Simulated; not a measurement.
## AgCl (Chlorargyrite): electronic free energy of the static lattice less the lowest against volume, fitted and tested on a withheld row

The database entry behind the starting cell differs from later determinations by our own check (an axis about 1.4 % short against later determinations), so it need not match the best structure at ambient conditions.

System: AgCl (Chlorargyrite), 1 Ag and 1 Cl in the cell, space group Fm-3m. From the study “AgCl (Chlorargyrite, Fm-3m): a volume series of phonon spectra”.

Method: DFT LDA, scalar-relativistic, plane waves, PAW. Settings shared by all rows: cutoff 420 eV, 8×8×8 k-mesh, fixed occupations.

Each row is one run; the cell is scaled evenly and the fractional positions agree within 0.0002.

Results; the value marked ? is withheld (times on 4 threads of Intel Xeon Platinum 8488C (Sapphire Rapids), shared host):

| volume (Å³/atom) | electronic free energy of the static lattice less the lowest (meV/atom) | time |
| --- | --- | --- |
| 18.61 | 3.093 | 0.49 s |
| 18.898 | 0.069 | 0.56 s |
| 19.474 | 0.000 | 0.51 s |
| 19.761 | ? | 0.52 s |
| 20.145 | 8.478 | 0.45 s |

What electronic free energy of the static lattice less the lowest should the row at volume = 19.761 Å³/atom hold? Fit a suitable law to the other rows.

**Law.** Energy against volume follows the Birch–Murnaghan form, which is a polynomial in the Eulerian strain: second order (which fixes B′ at 4), a parabola in t = (V/19.474)^(−2/3) − 1. In symbols, E = c0 + c1 t + c2 t², with electronic free energy of the static lattice less the lowest in meV/atom.

**Fit.** Least squares on 4 rows gives c0 = -0.016815, c1 = -177.959 and c2 = 9075.2.

| volume (Å³/atom) | t | computed | fit | computed − fit |
| --- | --- | --- | --- | --- |
| 18.61 | 0.030716 | 3.093 | 3.0794 | 0.0136 |
| 18.898 | 0.020218 | 0.069 | 0.0948 | -0.0258 |
| 19.474 | 0 | 0.000 | -0.0168 | 0.0168 |
| 20.145 | -0.022331 | 8.478 | 8.4826 | -0.0046 |

The slope vanishes at t = 0.009805, so the minimum lies at V = 19.474 × (1 + t)^(−3/2) = 19.19 Å³/atom. There B = V d²E/dV² = (4/9)(1 + t)² (d²E/dt²) / V = 68.7 GPa.

**Prediction.** At volume = 19.761 Å³/atom, t = -0.009706, so the law predicts 2.5654 meV/atom. The computed value is 2.609 meV/atom, 0.0436 above the prediction. The row lies between fitted rows, so this is an interpolation.

[Hosts, paths, dates, database ids (printed as entryN), source tags and the programs' standing remarks are cut or masked in the printed files.]

[A step with changed settings may run another functional than the one named; its input shows which.]
